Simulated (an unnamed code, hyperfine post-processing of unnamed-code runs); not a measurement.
# Cs2NaCrF6: working out a paramagnetic 23Na shift

A spin-polarised calculation (DFT, PBEsol+U, plane-wave PAW, default files (PAW set soft_2), collinear spin, scalar-relativistic; the unnamed code) with all Cr moments parallel (S = 1.5 each) puts a spin density ρ↑ − ρ↓ of -0.01886 e/Å³, counted along the moments, at one Na nucleus (4 Cr through links of 86° (3) and 172° (3)). Take g = 2, spin-only moments and Θ = 0 K (a pure Curie law); γ/2π of 23Na is 11.2688 MHz/T.

**Task.** Find the contact field, the hyperfine constant and the contact shift at 298 K and 290 K, supposing that the crystal is a paramagnet with these local moments at both.

1. A spin density ρ_s carries a moment density μB ρ_s, and the contact field is B_c = (2μ₀/3) μB ρ_s. For 1 e/Å³ that is 7.769 T, so B_c = -0.1465 T.

2. With H = A S·I summed over the ions, A = γB_c/(2πS) = 11.2688 × −0.1465 / 1.5 = -1.10 MHz.

3. In a field B0 the paramagnet reaches only a fraction of saturation, M/M_sat = g μB (S + 1) B0 / [3 k_B (T − Θ)]. At 298 K this is 3.7568e-03 per tesla, or 4.40 % at 11.7 T.

4. The shift is that fraction of B_c over B0, so B0 drops out: δ = -0.1465 × 3.7568e-03 × 10⁶ = -550 ppm at 298 K.

5. At 290 K it scales by (298 − Θ)/(290 − Θ) = 1.028, to -566 ppm.

6. The sign says that the spin at the nucleus is opposite to the Cr moments, as where spin polarisation outweighs delocalisation. Over this level and the 1 other of the session's ladder with the same moment and an open gap (any hybrids aside), the field runs from -0.147 to -0.142 T. Orbital and pseudocontact parts are not included.

The run (unnamed code, SCF and fields at the nuclei, PBEsol+U, spin-polarised, Cs2NaCrF6, 20 atoms, k-mesh 4×4×4, cutoff 420 eV) took 35 s on 4 threads of Arm Neoverse V1, shared host.

[Hosts, paths, dates, database ids (printed as entryN), source tags and the programs' standing remarks are cut or masked in the printed files.]
